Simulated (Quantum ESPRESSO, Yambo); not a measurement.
HfS2 (P-3m1), treated twice.

```
Hf S
1.0
     3.63966    0.00000    0.00000
    -1.81983    3.15204    0.00000
     0.00000    0.00000    6.05556
Hf S
1 2
Direct
  0.00000 0.00000 0.00000
  0.66667 0.33333 0.76395
  0.33333 0.66667 0.23605
```

The cell and positions are those that the Materials Project relaxed with its own functionals (PBE, PBE+U or r2SCAN), kept fixed. Spin-orbit coupling is left out unless a run names it.

The first (Yambo, G0W0 on PBE, norm-conserving files, 6×6×4 mesh, 130 bands, screening to 136.1 eV, Godby-Needs plasmon pole) moved the gap on the mesh from 1.24 eV to 2.39 eV.

Question: What gap does the second give (Yambo, one-shot Hartree-Fock on PBE, norm-conserving files, 6×6×4 mesh, 130 bands, static)?

8.10 eV, that is +5.71 eV from the first. Without screening, exchange opens the gap far too much.

The many-body steps are scalar-relativistic: spin-orbit coupling is not in them.

Wall times in the study that this comes from, which may hold more runs than are used here (HfS2, 3 atoms, k-mesh 6×6×4, cutoff 50 Ry), all on 4 MPI ranks of Arm Neoverse V2, shared host:

| program | run | level | bands | wall time |
| --- | --- | --- | --- | --- |
| Quantum ESPRESSO's pw.x | SCF | PBE | – | 4.8 s |
| Quantum ESPRESSO's pw.x | states at fixed density | PBE | 301 | 63 s |

Each time is that of one step. Some steps read the files of earlier runs, which need not all be listed here.

[Paths, hosts, dates, memory and timing lines, banners, echoed tables and standing remarks are left out of the program output.]

[Logs are printed without paths, hosts, clocks, repeated set-up lines and the standing remarks that a program may print on its own settings, such as how far it seeks lower states.]

[Runs of the session that timed out or met a known fault of the program may be left out.]

[Hosts, paths, dates, database ids (printed as entryN), source tags and the programs' standing remarks are cut or masked in the printed files.]

[This study's Quantum ESPRESSO runs used version 7.5.]
